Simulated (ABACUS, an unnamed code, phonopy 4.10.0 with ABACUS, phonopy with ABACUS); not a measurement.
# AgBr (F-43m): what a setting does to phonons from forces, part 2 of 2

Aim: how the phonons of AgBr (F-43m) from displaced cells move with one setting.

ABACUS 3.10.1; DFT LDA, scalar-relativistic, plane waves, PseudoDojo norm-conserving pseudopotentials (first level; the others are named where they enter).

So far, highest optical zone-centre mode (no LO-TO term) (cm⁻¹): step 5 (from forces to phonons, k mesh 2×2×2) 91.2; step 7 (k-mesh 3×3×3) 92.8.

### 10. Force constants by phonopy, k mesh 4×4×4

phonons.py

```python
import numpy as np
import phonopy

ph = phonopy.load('phonopy_disp.yaml', produce_fc=False, is_nac=False)
f = np.load('forces.npy')
ph.forces = f - f.mean(axis=1, keepdims=True)
ph.produce_force_constants()
ph.symmetrize_force_constants()
ph.run_qpoints([[0, 0, 0]])
print('THz', np.round(ph.qpoints.frequencies[0], 3))
ph.set_irreps([0, 0, 0], degeneracy_tolerance=0.05)
ph.show_irreps()
```

Started as:

```
python phonons.py
```

Log:

```text
THz [-0.     0.     0.     2.821  2.821  2.821]

-------------------------------
  Irreducible representations
-------------------------------
q-point: [0. 0. 0.]
Point group: -43m
Point group at q-point: -43m

Original rotation matrices:

     1         2         3         4         5         6
 --------  --------  --------  --------  --------  --------
  1  0  0  -1 -1 -1   0  1  0   0  0  1   0  0  1   1  0  0
  0  1  0   0  0  1   1  0  0  -1 -1 -1  -1 -1 -1   0  1  0
  0  0  1   1  0  0  -1 -1 -1   0  1  0   1  0  0  -1 -1 -1

     7         8         9        10        11        12
 --------  --------  --------  --------  --------  --------
[...]
13        14        15        16        17        18
 --------  --------  --------  --------  --------  --------
[...]
19        20        21        22        23        24
[...]
Transformation matrix:

-0.500  0.000 -0.500
 0.000  0.500  0.500
 0.500  0.500  0.000

Rotation matrices after transformation matrix:

     E        S4        C2        S4        C2        sgd
[...]
C2        sgd       C3        sgd       C3        S4
[...]
C3        sgd       C3        S4        C3        S4
 --------  --------  --------  --------  --------  --------
[...]
C3        sgd       C3        sgd       C3        S4
 --------  --------  --------  --------  --------  --------
[...]
0  0  1   0  0 -1   0  0 -1   0  0  1   0  0 -1   0  0  1
 -1  0  0   0 -1  0   1  0  0   0  1  0  -1  0  0   0 -1  0

Character table:

  1 (  -0.000): T2
    ( 3,   0.0) ( 1, 180.0) ( 1, 180.0) ( 1, 180.0) ( 1, 180.0) ( 1,   0.0)
    ( 1, 180.0) ( 1,   0.0) ( 0,   0.0) ( 1,   0.0) ( 0,   0.0) ( 1, 180.0)
    ( 0,   0.0) ( 1,   0.0) ( 0,   0.0) ( 1, 180.0) ( 0,   0.0) ( 1, 180.0)
[...]
4 (   2.821): T2
[...]
( 0,   0.0) ( 1,   0.0) ( 0,   0.0) ( 1, 180.0) ( 0,   0.0) ( 1, 180.0)
    ( 0,   0.0) ( 1,   0.0) ( 0,   0.0) ( 1,   0.0) ( 0,   0.0) ( 1, 180.0)
```

The highest optical mode goes from 91.2 cm⁻¹ in the first run to 94.1 cm⁻¹ in the same cell.

### 11. Side by side: ABACUS LDA PseudoDojo 78, k 2x2x2 and ABACUS LDA PseudoDojo 78, k 4x4x4

Modes are paired by rank here, not by symmetry.

Numbers from this step:

| Item | Value |
| --- | --- |
| root-mean-square difference | 2.89 cm⁻¹ |
| largest difference | 2.89 cm⁻¹ |

Mode numbers are those of the first run; the acoustic modes at Γ are left out. Frequencies side by side, by row:

```csv
q (reciprocal lattice),mode,"ABACUS LDA PseudoDojo 78, k 2x2x2 (cm⁻¹)","ABACUS LDA PseudoDojo 78, k 4x4x4 (cm⁻¹)"
0 0 0,4,91.22,94.11
0 0 0,5,91.22,94.11
0 0 0,6,91.22,94.11
```

The largest difference on the solved modes is 2.9 cm⁻¹, 3.2 % of the first level's highest frequency.

### 12. Displaced cells, k mesh 6×6×6

No relaxation ended before, so this is the starting cell.

forces.py

```python
import os
import numpy as np
from ase.io import read, write
import re
import subprocess
from ase.calculators.calculator import Calculator, all_changes
from ase.data import atomic_masses, atomic_numbers
from ase.units import Bohr, GPa
from glob import glob

INPUT = """INPUT_PARAMETERS
calculation scf
basis_type pw
dft_functional lda
ecutwfc 78.0
pseudo_dir ../pseudo
smearing_method gauss
smearing_sigma 0.002
scf_thr 1e-10
scf_nmax 200
mixing_type broyden
mixing_beta 0.5
symmetry 1
cal_force 1
cal_stress 0
"""
KPT = "K_POINTS\n0\nGamma\n6 6 6 0 0 0\n"


class Abacus(Calculator):
    implemented_properties = ['energy', 'free_energy', 'forces', 'stress']

    def calculate(self, atoms=None, properties=None, system_changes=all_changes):
        super().calculate(atoms, properties, system_changes)
        a, d = self.atoms, self.directory
        elements = list(dict.fromkeys(a.symbols))
        stru = 'ATOMIC_SPECIES\n' + ''.join(f'{e} {atomic_masses[atomic_numbers[e]]:.4f} {e}.upf\n' for e in elements)
        stru += f'\nLATTICE_CONSTANT\n{1 / Bohr:.10f}\n\nLATTICE_VECTORS\n' + ''.join('%.10f %.10f %.10f\n' % tuple(v) for v in a.cell)
        stru += '\nATOMIC_POSITIONS\nDirect\n'
        for e in elements:
            x = a.get_scaled_positions(wrap=False)[a.symbols == e]
            stru += f'\n{e}\n0.0\n{len(x)}\n' + ''.join('%.10f %.10f %.10f 1 1 1\n' % tuple(v) for v in x)
        os.makedirs(d, exist_ok=True)
        for name, text in (('INPUT', INPUT), ('KPT', KPT), ('STRU', stru)):
            open(f'{d}/{name}', 'w').write(text)
        subprocess.run('abacus > abacus.out', shell=True, cwd=d, check=True)
        log = open(f'{d}/OUT.ABACUS/running_scf.log').read()
        if 'convergence has not been achieved' in log:
            raise RuntimeError('SCF not converged')
        rows = lambda head, n, k: np.array([l.split()[-3:] for l in log.split(head)[-1].split('\n') if len(l.split()) == k and re.search(r'\d\.\d', l)][:n], float)
        self.results['energy'] = self.results['free_energy'] = float(re.findall(r'!FINAL_ETOT_IS\s+(\S+)', log)[-1])
        self.results['forces'] = rows('TOTAL-FORCE (eV/Angstrom)', len(a), 4)
        if 'TOTAL-STRESS' in log:
            self.results['stress'] = -rows('TOTAL-STRESS (KBAR)', 3, 3).flat[[0, 4, 8, 5, 2, 1]] * 0.1 * GPa


def calculator(label):
    return Abacus(directory=label)

forces = []
for name in sorted(glob('POSCAR-*')):
    atoms = read(name, format='vasp')
    atoms.calc = calculator(name.replace('POSCAR', 'disp'))
    forces.append(atoms.get_forces())
    print(name, 'energy', round(atoms.get_potential_energy(), 6), 'eV  largest force', round(float(abs(forces[-1]).max()), 5), 'eV/A', flush=True)
np.save('forces.npy', np.array(forces))
```

POSCAR

```
Ag Br
 1.0000000000000000
    -3.1198963399999999    0.0000000000000000    3.1198963399999999
     0.0000000000000000    3.1198963399999999    3.1198963399999999
    -3.1198963399999999    3.1198963399999999    0.0000000000000000
 Ag  Br 
   1   1
Direct
 -0.0000000000000000  0.0000000000000000 -0.0000000000000000
  0.7500000000000000  0.7500000000000000  0.7500000000000000
```

displace.py

```python
import phonopy
from phonopy.interface.calculator import read_crystal_structure, write_supercells_with_displacements

cell, info = read_crystal_structure('POSCAR', interface_mode='vasp')
ph = phonopy.Phonopy(cell, supercell_matrix=[1, 1, 1], primitive_matrix='P')
ph.generate_displacements(distance=0.02)
write_supercells_with_displacements('vasp', ph.supercell, ph.supercells_with_displacements)
ph.save('phonopy_disp.yaml')
print(len(ph.supercells_with_displacements), 'displaced supercells of', len(ph.supercell), 'atoms')
```

Started as:

```
python displace.py
OMP_NUM_THREADS=2 python forces.py
```

Log:

```text
Info: Local MPI proc number: 1,OpenMP thread number: 2,Total thread number: 2,Local thread limit: 192
POSCAR-001 energy -4646.952373 eV  largest force 0.0214 eV/A
Info: Local MPI proc number: 1,OpenMP thread number: 2,Total thread number: 2,Local thread limit: 192
POSCAR-002 energy -4646.9524 eV  largest force 0.02141 eV/A
```

The largest force component is 0.021 eV/Å.

### 13. From forces to phonons, k mesh 6×6×6

phonons.py is that of step 10.

Started as:

```
python phonons.py
```

Log:

```text
THz [-0.     0.     0.     2.839  2.839  2.839]

-------------------------------
  Irreducible representations
-------------------------------
q-point: [0. 0. 0.]
Point group: -43m
Point group at q-point: -43m

Original rotation matrices:

     1         2         3         4         5         6
 --------  --------  --------  --------  --------  --------
  1  0  0  -1 -1 -1   0  1  0   0  0  1   0  0  1   1  0  0
  0  1  0   0  0  1   1  0  0  -1 -1 -1  -1 -1 -1   0  1  0
  0  0  1   1  0  0  -1 -1 -1   0  1  0   1  0  0  -1 -1 -1

     7         8         9        10        11        12
 --------  --------  --------  --------  --------  --------
[...]
13        14        15        16        17        18
 --------  --------  --------  --------  --------  --------
[...]
19        20        21        22        23        24
[...]
Transformation matrix:

-0.500  0.000 -0.500
 0.000  0.500  0.500
 0.500  0.500  0.000

Rotation matrices after transformation matrix:

     E        S4        C2        S4        C2        sgd
[...]
C2        sgd       C3        sgd       C3        S4
[...]
C3        sgd       C3        S4        C3        S4
 --------  --------  --------  --------  --------  --------
[...]
C3        sgd       C3        sgd       C3        S4
 --------  --------  --------  --------  --------  --------
[...]
0  0  1   0  0 -1   0  0 -1   0  0  1   0  0 -1   0  0  1
 -1  0  0   0 -1  0   1  0  0   0  1  0  -1  0  0   0 -1  0

Character table:

  1 (  -0.000): T2
    ( 3,   0.0) ( 1, 180.0) ( 1, 180.0) ( 1, 180.0) ( 1, 180.0) ( 1,   0.0)
    ( 1, 180.0) ( 1,   0.0) ( 0,   0.0) ( 1,   0.0) ( 0,   0.0) ( 1, 180.0)
    ( 0,   0.0) ( 1,   0.0) ( 0,   0.0) ( 1, 180.0) ( 0,   0.0) ( 1, 180.0)
[...]
4 (   2.839): T2
[...]
( 0,   0.0) ( 1,   0.0) ( 0,   0.0) ( 1, 180.0) ( 0,   0.0) ( 1, 180.0)
    ( 0,   0.0) ( 1,   0.0) ( 0,   0.0) ( 1,   0.0) ( 0,   0.0) ( 1, 180.0)
```

The highest optical mode goes from 91 cm⁻¹ in the first run to 95 cm⁻¹ in the same cell.

### 14. The two compared: ABACUS LDA PseudoDojo 78, k 2x2x2 and ABACUS LDA PseudoDojo 78, k 6x6x6

Numbers from this step:

| Property | Result |
| --- | --- |
| root-mean-square difference | 3.47 cm⁻¹ |
| largest difference | 3.47 cm⁻¹ |

Optical modes, paired by symmetry label. Frequencies side by side, by row:

```csv
q (reciprocal lattice),mode,"ABACUS LDA PseudoDojo 78, k 2x2x2 (cm⁻¹)","ABACUS LDA PseudoDojo 78, k 6x6x6 (cm⁻¹)"
0 0 0,4,91.22,94.69
0 0 0,5,91.22,94.69
0 0 0,6,91.22,94.69
```

The largest difference on the solved modes is 3.5 cm⁻¹, 3.8 % of the first level's highest frequency, on a mode that goes from 91 to 95 cm⁻¹.

### 15. The ladder

Results are set side by side.

Optical modes at the zone centre, no LO-TO term. Levels:

```csv
level,volume (Å³/atom),highest (cm⁻¹),median (cm⁻¹),lowest optical (cm⁻¹),imaginary modes
"ABACUS LDA PseudoDojo 78, k 2x2x2",30.37,91.2,91.2,91.2,0
"ABACUS LDA PseudoDojo 78, k 3x3x3",30.37,92.8,92.8,92.8,0
"ABACUS LDA PseudoDojo 78, k 4x4x4",30.37,94.1,94.1,94.1,0
"ABACUS LDA PseudoDojo 78, k 6x6x6",30.37,94.7,94.7,94.7,0
```

The highest mode spans 91.2 to 94.7 cm⁻¹ over the rows.

### 16. Outcome

| Quantity | Value |
| --- | --- |
| highest and lowest optical mode, ABACUS LDA PseudoDojo 78, k 2x2x2 | 91 and 91 cm⁻¹ |
| highest and lowest optical mode, ABACUS LDA PseudoDojo 78, k 3x3x3 | 93 and 93 cm⁻¹ |
| highest and lowest optical mode, ABACUS LDA PseudoDojo 78, k 4x4x4 | 94 and 94 cm⁻¹ |
| highest and lowest optical mode, ABACUS LDA PseudoDojo 78, k 6x6x6 | 95 and 95 cm⁻¹ |
| highest optical zone-centre mode (no LO-TO term) (first level) | 91.2 cm⁻¹ |

What this shows: No other member stays within 1 cm⁻¹ of the first run. With ABACUS LDA the optical modes of AgBr at the zone centre lie at 91 cm⁻¹, so it is stable at Γ. Without the LO-TO term the highest polar mode is the transverse one. No row of the table has an imaginary mode at the zone centre; other wavevectors were not solved. Against the first run, k 3x3x3 comes nearest (1.6 cm⁻¹ at most) and k 6x6x6 is farthest (3.5 cm⁻¹). The first run is the reference of this series, not a converged limit; all members share the starting cell, since no relaxation ended. These are harmonic frequencies in the cell as listed, which was not relaxed: anharmonic shifts and linewidths are left out, and soft modes can hang on that cell. The unnamed code's run uses PAW files made for PBE under another functional. The structure comes from a database and need not be the phase that is stable at ambient conditions.

[Host names and launcher messages were left out of these logs when they were recorded.]

[Logs are printed without paths, hosts, clocks, repeated set-up lines and the standing remarks that a program may print on its own settings, such as how far it seeks lower states.]

[Hosts, paths, dates, database ids (printed as entryN), source tags and the programs' standing remarks are cut or masked in the printed files.]
